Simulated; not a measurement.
# GaS (layers cut from the bulk crystal): band gap by G0W0 on PBEsol

Wanted: the fundamental gap of GaS (layers cut from the bulk crystal) with a many-body correction, and what it costs.

Calculated with an electronic-structure code; PBEsol, then G0W0 on it, plane waves, PAW.

This is a report of a sequence of runs, with most program output left out.

### 1. Set-up

The cell holds 12 atoms: 6 S and 6 Ga. Its edges and angles: a = 3.604 Å, b = 3.604 Å, c = 68.300 Å, α = 90.0°, β = 90.0°, γ = 120.0°. It derives from GaS. Regions: layer 1, 4 atoms (2 S and 2 Ga); layer 2, 4 atoms (2 S and 2 Ga); layer 3, 4 atoms (2 S and 2 Ga). Vacuum lies along c.

The start is a generated structure, not a measured one. At the settings of the band run the largest force is still 0.06 eV/Å. The Coulomb interaction is cut off across the vacuum.

### 2. Relaxing the structure

Gaps follow bond lengths, so the structure is brought to rest first.

This step: DFT, PBEsol-D3(BJ), plane waves, PAW; PAW set soft_1.

Contents of input.yaml:

```yaml
crystal:
  lattice:
    - [3.6036486935, 0.0, 0.0]
    - [-1.8018243468, 3.120851315, 0.0]
    - [0.0, 0.0, 68.3]
  atoms:
    - { symbol: S, position: [0.76194846, 0.23805154, 0.3495899871] }
    - { symbol: Ga, position: [0.0952818, 0.9047182, 0.3651909863] }
    - { symbol: Ga, position: [0.0952818, 0.9047182, 0.4008615553] }
    - { symbol: S, position: [0.42861513, 0.57138487, 0.4164625545] }
    - { symbol: S, position: [0.0952818, 0.9047182, 0.46656372] }
    - { symbol: Ga, position: [0.42861513, 0.57138487, 0.4821647118] }
    - { symbol: Ga, position: [0.42861513, 0.57138487, 0.5178352882] }
    - { symbol: S, position: [0.76194846, 0.23805154, 0.53343628] }
    - { symbol: S, position: [0.42861513, 0.57138487, 0.5835374455] }
    - { symbol: Ga, position: [0.76194846, 0.23805154, 0.5991384447] }
    - { symbol: Ga, position: [0.76194846, 0.23805154, 0.6348090137] }
    - { symbol: S, position: [0.0952818, 0.9047182, 0.6504100129] }
  periodic: [true, true, false]
kpoints:
  mp_grid: { grid: [6, 6, 1] }
hamiltonian:
  xc: pbesol
  dispersion: d3bj
  pseudopotentials: { kind: paw, paw: { folder: soft_1 }, xc_functional: pbe }
scf:
  occupations: { method: fermi_dirac, width: 0.02 }
relax:
  f_tol: 0.01
  max_steps: 100
  cell: {}
output:
  write_density: true
  write_potential: true
  elf: true
  volumetric_format: npy
```

Started as:

```sh
$ dft run input.yaml --threads 4 --pin off --max-ram 17510MiB --backend cpu --events-out ev --progress --plain --runs-dir out
```

It took 61 s on 4 threads of Arm Neoverse V2, shared host; peak memory 1.6 GiB; 4 min of CPU time.

Step by step:

| step | energy less that of the first step (eV) | largest force component (eV/Å) | volume (Å³) |
| --- | --- | --- | --- |
| 1 | 0.0000 | 0.1004 | 768.13 |
| 2 | -0.1030 | 0.1658 | 743.33 |
| 3 | -0.1421 | 0.0263 | 739.45 |
| 4 | -0.1538 | 0.0331 | 742.10 |
| 5 | -0.1525 | 0.1303 | 744.64 |
| 6 | -0.1547 | 0.0048 | 743.83 |
| 7 | -0.1549 | 0.0017 | 744.04 |
| 8* | -0.1535 | 0.0017 | 744.04 |

Relaxation steps marked * repeat the geometry before them on a plane-wave basis chosen anew for their cell, so energy and pressure can jump there. Relaxation step 5 was tried and not accepted.

The run keeps the 12 symmetry operations that it works with, so distortions that break them were not tested.

| cell as run | before | after | change |
| --- | --- | --- | --- |
| a (Å) | 3.604 | 3.547 | -1.6 % |
| b (Å) | 3.604 | 3.547 | -1.6 % |

The atoms that moved most (Å, along periodic axes as changes of fractional coordinates times the final cell, across vacuum about the mean position):

| atom | dx | dy | dz | length |
| --- | --- | --- | --- | --- |
| S4 | 0.000 | 0.000 | 0.512 | 0.512 |
| S9 | 0.000 | 0.000 | -0.512 | 0.512 |
| Ga11 | 0.000 | 0.000 | -0.508 | 0.508 |
| Ga2 | 0.000 | 0.000 | 0.508 | 0.508 |
| Ga3 | 0.000 | 0.000 | 0.490 | 0.490 |
| Ga10 | 0.000 | 0.000 | -0.490 | 0.490 |
| S12 | 0.000 | 0.000 | -0.482 | 0.482 |
| S1 | 0.000 | 0.000 | 0.482 | 0.482 |

### 3. Bands along the symmetry lines

Levels along a band path, at the cheap level, show where the edges lie and whether the meshes to come will hold them.

This step: DFT, PBEsol, plane waves, PAW; PAW set soft_1.

The cell differs from the one that the last finished run ended in (c 68.300 → 62.400 Å).

Contents of input.yaml:

```yaml
crystal:
  lattice:
    - [3.546682713, 0.0, 0.0]
    - [-1.7733413565, 3.0715173286, 0.0]
    - [0.0, 0.0, 62.4]
  atoms:
    - { symbol: S, position: [0.7619484633, 0.2380515367, 0.3430951414] }
    - { symbol: Ga, position: [0.0952817967, 0.9047182033, 0.3605899108] }
    - { symbol: Ga, position: [0.0952817967, 0.9047182033, 0.3993450493] }
    - { symbol: S, position: [0.42861513, 0.57138487, 0.4167688374] }
    - { symbol: S, position: [0.0952817967, 0.9047182033, 0.4632250807] }
    - { symbol: Ga, position: [0.42861513, 0.57138487, 0.4806389071] }
    - { symbol: Ga, position: [0.42861513, 0.57138487, 0.5193610929] }
    - { symbol: S, position: [0.7619484633, 0.2380515367, 0.5367749193] }
    - { symbol: S, position: [0.42861513, 0.57138487, 0.5832311626] }
    - { symbol: Ga, position: [0.7619484633, 0.2380515367, 0.6006549507] }
    - { symbol: Ga, position: [0.7619484633, 0.2380515367, 0.6394100892] }
    - { symbol: S, position: [0.0952817967, 0.9047182033, 0.6569048586] }
  periodic: [true, true, false]
kpoints:
  mp_grid: { grid: [6, 6, 1] }
  band_path:
    path:
      - [0, 0, 0]
      - [0.5, 0, 0]
      - [0.3333333333333, 0.3333333333333, 0]
      - [0, 0, 0]
    npoints: 10
hamiltonian:
  xc: pbesol
  pseudopotentials: { kind: paw, paw: { folder: soft_1 }, xc_functional: pbe }
scf:
  occupations: { method: fermi_dirac, width: 0.02 }
  n_extra_bands: 8
output:
  eigenvalues: true
  forces: true
  stress: true
  write_density: true
  write_potential: true
  elf: true
  volumetric_format: npy
```

It took 19 s on 4 threads; peak memory 1.6 GiB; 74 s of CPU time.

Numbers from this step:

| Quantity | Value |
| --- | --- |
| filled bands | 57 |
| gap | 1.733 eV |
| valence top at | k = (0.033, 0.033, 0.000) |
| conduction bottom at | M |
| least direct gap | 1.953 eV |
| cell height | 62.40 Å |
| thickness between outer atoms | 19.58 Å |
| ionisation potential (top face) | 5.660 eV |
| electron affinity (top face) | 3.927 eV |

The gap is indirect, with the least direct gap 0.22 eV higher.

Electronic bands along the path, in eV, zero at the top of the highest nominally filled band:

| point | band 54 | band 55 | band 56 | band 57 | band 58 | band 59 | band 60 | band 61 |
| --- | --- | --- | --- | --- | --- | --- | --- | --- |
| Γ | -1.26 | -1.24 | -0.64 | -0.01 | 1.95 | 2.23 | 2.48 | 3.05 |
| halfway | -1.92 | -0.85 | -0.65 | -0.47 | 2.39 | 2.58 | 2.78 | 3.23 |
| M | -2.46 | -1.82 | -1.60 | -1.37 | 1.73 | 1.87 | 2.04 | 2.22 |
| halfway | -2.53 | -1.92 | -1.65 | -1.40 | 2.20 | 2.34 | 2.48 | 2.91 |
| K | -2.54 | -1.91 | -1.91 | -1.83 | 2.41 | 2.41 | 2.71 | 2.79 |
| halfway | -2.36 | -0.81 | -0.70 | -0.63 | 3.06 | 3.19 | 3.35 | 3.38 |
| Γ | -1.26 | -1.24 | -0.64 | -0.01 | 1.95 | 2.23 | 2.48 | 3.05 |

Electrostatic potential energy in the ca plane at fractional y = 0.238, with atoms of S and Ga within 0.2 Å of it. With pseudopotentials it is smooth inside the atoms' cores, unlike the true potential.

Values in eV, 5 rows by 16 columns, each cell a mean:
```
  0   0   0   0   0   0  -5 -28 -17  -2  -3  -3  -2  -1  -1  -3
  0   0   0   0   0   0  -5 -28 -17  -2  -3  -3  -2  -1  -1  -2
  0   0   0   0   0   0  -1 -11  -8  -4  -4  -6  -4  -1  -2  -6
  0   0   0   0   0   0  -1  -3 -10  -7  -6 -11  -8  -2  -4 -10
  0   0   0   0   0   0  -1  -8  -8  -5  -5  -7  -5  -1  -3  -6
```
Columns run along c (16.0 Å, from fractional 0.22 to 0.48 of the cell; values clipped at the 3rd and 97th percentile), rows up along a (3.5 Å). Atoms in or near the plane, at fractional coordinates: S at (0.34, 0.76).

ELF in the ca plane at fractional y = 0.238, with atoms of S and Ga within 0.2 Å of it. It is the smooth field of the valence electrons, not physical close to the nuclei.

Ten even steps from '0' (0.00) to '9' (0.93), each cell a mean:
```
00000000000000136899768852100011111000001111
00000000000000247999205762000000000000000000
00000000000000247999315862000000000000000000
00000000000000135899878852100111221100001121
00000000000000012467887532222223555420024554
00000000000000000012343222443234687630157876
00000000000000000000112223454334788740158886
00000000000000000123454322343224677630147776
00000000000000013578888632222223454310024444
```
Columns run along c (16.0 Å, from fractional 0.22 to 0.48 of the cell), rows up along a (3.5 Å). Atoms in or near the plane, at fractional coordinates: S at (0.34, 0.76).

### 4. One-shot GW

Now the one-shot GW correction: screening in the RPA, then the self-energy of the levels asked for. This step takes PAW set soft_1 files.

This step: G0W0 on PBEsol, plane waves, PAW; PAW set soft_1.

input.yaml: that of step 3 with these lines changed.

```diff
@@ -21,9 +21,2 @@
   mp_grid: { grid: [6, 6, 1] }
-  band_path:
-    path:
-      - [0, 0, 0]
-      - [0.5, 0, 0]
-      - [0.3333333333333, 0.3333333333333, 0]
-      - [0, 0, 0]
-    npoints: 10
 hamiltonian:
@@ -32,11 +25,9 @@
 scf:
-  occupations: { method: fermi_dirac, width: 0.02 }
-  n_extra_bands: 8
-output:
-  eigenvalues: true
-  forces: true
-  stress: true
-  write_density: true
-  write_potential: true
-  elf: true
-  volumetric_format: npy
+  occupations: { method: fixed }
+  convergence: { dr2_threshold: 1.0e-10 }
+gw:
+  n_empty_bands: 545
+  ecut_chi: 50.0
+  qp_bands: [v4, c4]
+  qp_kpoints: band_edges
+  screening: { model: contour_deformation }
```

Elapsed: 14 min, on 4 threads; peak memory 5.8 GiB; 53 min of CPU time.

Numbers from this step:

| Property | Result |
| --- | --- |
| bands summed | 602 |
| plane waves in the screening matrix | 515 |
| q-points in the mesh | 36 |
| G0W0 gap on the mesh | 2.534 eV |
| k of the valence top | 0, 0, 0 |
| k of the conduction bottom | 0, -0.5, 0 |
| starting gap on the mesh | 1.740 eV |
| Z at the valence top | 0.7721 |
| Z at the conduction bottom | 0.7941 |
| least direct G0W0 gap on the computed points | 3.155 eV |

The gap on the mesh goes from 1.74 eV to 2.53 eV, a correction of +0.79 eV. Between the two edge states, bare exchange in place of the xc potential would open the gap by 5.68 eV, and correlation takes back 4.88 eV.

Limits: finite bands, cutoff and mesh; coarse mesh for a sheet; no spin-orbit coupling. v1 is the top filled band, c1 the lowest empty one. Levels before and after the correction, in eV, zero at the valence-band top of each column:

|  | conduction bottom | valence top |
| --- | --- | --- |
| Kohn-Sham | 1.74 | 0.00 |
| G0W0 | 2.53 | 0.00 |

|  | level | occupation | energy (eV) |
| --- | --- | --- | --- |
| Kohn-Sham | Γ v3 | 2 | -1.229 |
| Kohn-Sham | Γ v2 | 2 | -0.634 |
| Kohn-Sham | Γ v1 | 2 | 0.000 |
| Kohn-Sham | Γ c1 | 0 | 1.953 |
| Kohn-Sham | Γ c2 | 0 | 2.238 |
| Kohn-Sham | Γ c3 | 0 | 2.485 |
| Kohn-Sham | (0 -0.5 0) v3 | 2 | -1.814 |
| Kohn-Sham | (0 -0.5 0) v2 | 2 | -1.590 |
| Kohn-Sham | (0 -0.5 0) v1 | 2 | -1.366 |
| Kohn-Sham | (0 -0.5 0) c1 | 0 | 1.740 |
| Kohn-Sham | (0 -0.5 0) c2 | 0 | 1.880 |
| Kohn-Sham | (0 -0.5 0) c3 | 0 | 2.049 |
| G0W0 | Γ v3 | 2 | -1.456 |
| G0W0 | Γ v2 | 2 | -0.791 |
| G0W0 | Γ v1 | 2 | 0.000 |
| G0W0 | Γ c1 | 0 | 3.155 |
| G0W0 | Γ c2 | 0 | 3.493 |
| G0W0 | Γ c3 | 0 | 3.756 |
| G0W0 | (0 -0.5 0) v3 | 2 | -2.000 |
| G0W0 | (0 -0.5 0) v2 | 2 | -1.788 |
| G0W0 | (0 -0.5 0) v1 | 2 | -1.510 |
| G0W0 | (0 -0.5 0) c1 | 0 | 2.534 |
| G0W0 | (0 -0.5 0) c2 | 0 | 3.059 |
| G0W0 | (0 -0.5 0) c3 | 0 | 2.953 |

How the two edges are built up, in eV (the quasiparticle level is the starting level plus Σx plus Σc less Vxc):

| run | edge | start | Σx | Σc | Vxc | Z | QP |
| --- | --- | --- | --- | --- | --- | --- | --- |
| G0W0 | valence top | -5.67 | -17.14 | 1.59 | -15.28 | 0.77 | -5.94 |
| G0W0 | conduction bottom | -3.93 | -8.18 | -3.30 | -12.00 | 0.79 | -3.40 |

The mesh misses an edge: the PBEsol gap is 1.74 eV on it and 1.73 eV over path and its own mesh together. Taking the shift of +0.79 eV as rigid gives 2.53 eV for the zone.

### 5. What spin-orbit coupling does to the gap

The many-body steps leave out spin-orbit coupling, so its effect is taken from a two-component run, with twice the bands.

This step: DFT, PBEsol with spin-orbit coupling, plane waves, PAW; PAW set soft_1.

input.yaml: that of step 4 with these lines changed.

```diff
@@ -21,13 +21,21 @@
   mp_grid: { grid: [6, 6, 1] }
+  band_path:
+    path:
+      - [0.0, 0.0, 0.0]
+      - [0.5, 0.0, 0.0]
+      - [0.3333333333, 0.3333333333, 0.0]
+      - [0.0333333333, 0.0333333333, 0.0]
+    npoints: 1
 hamiltonian:
   xc: pbesol
-  pseudopotentials: { kind: paw, paw: { folder: soft_1 }, xc_functional: pbe }
+  pseudopotentials: { kind: paw_fr, paw: { folder: soft_1 }, xc_functional: pbe }
 scf:
   occupations: { method: fixed }
-  convergence: { dr2_threshold: 1.0e-10 }
-gw:
-  n_empty_bands: 545
-  ecut_chi: 50.0
-  qp_bands: [v4, c4]
-  qp_kpoints: band_edges
-  screening: { model: contour_deformation }
+  n_extra_bands: 16
+magnetization:
+  noncollinear: true
+  spin_orbit: true
+output:
+  eigenvalues: true
+  forces: true
+  stress: true
```

Elapsed: 1.8 min, on 4 threads; peak memory 4.8 GiB.

This step gave:

| Property | Result |
| --- | --- |
| gap | 1.731 eV |
| valence top at | k = (0.033, 0.033, 0.000) |
| conduction bottom at | M |
| least direct gap | 1.952 eV |
| cell height | 62.40 Å |
| thickness between outer atoms | 19.58 Å |
| ionisation potential (top face) | 5.658 eV |
| electron affinity (top face) | 3.927 eV |

The gap is that of PBEsol.

With spin-orbit coupling the PBEsol gap goes from 1.733 eV to 1.731 eV, a change of −0.001 eV, read at the same corners and edge points and on the mesh. Added to the G0W0 gap, 2.526 eV (2.534 eV on the mesh, less 0.008 eV for edges off it), it gives 2.525 eV.

### 6. Results

| Item | Value |
| --- | --- |
| PBEsol gap | 1.73 eV, indirect |
| G0W0 gap on the mesh | 2.53 eV, from k = Γ to k = (0.000, -0.500, 0.000) |
| G0W0 gap over the zone (rigid shift) | 2.53 eV |
| with the spin-orbit change | 2.53 eV |
| GW settings | 6×6×1 mesh, 545 empty bands, screening to 50 eV, PAW set soft_1 files |
| known limits | not at the basis limit; coarse mesh for a sheet |

What this shows: G0W0 changes the gap by +0.79 eV, from 1.74 eV to 2.53 eV on the mesh: the valence edge shifts by −0.27 eV and the conduction edge by +0.53 eV on the run's own scale; in a sheet such absolute shifts are far from their band limit. Z is 0.77 and 0.79 at the edges, as usual for well-defined quasiparticles. The GW step took 14 min, about 43 times the 19 s of the PBEsol step. The run is at finite bands, cutoff and mesh; with a second rung (285 bands and 28 eV gave 2.43 eV, 602 bands and 50 eV 2.53 eV), a line in one over the bands estimates the limit at 2.62 eV on this mesh. The mesh in the plane is coarse for a sheet; gap and any exciton binding can still move on denser ones.

[Paths, hosts, dates, memory and timing lines, banners, echoed tables and standing remarks are left out of the program output.]

[Logs are printed without paths, hosts, clocks, repeated set-up lines and the standing remarks that a program may print on its own settings, such as how far it seeks lower states.]

[Runs of the session that timed out or met a known fault of the program may be left out.]

[Cells called generated may have been cut or substituted from an entry of the Crystallography Open Database or the Materials Project.]

[Hosts, paths, dates, database ids (printed as entryN), source tags and the programs' standing remarks are cut or masked in the printed files.]
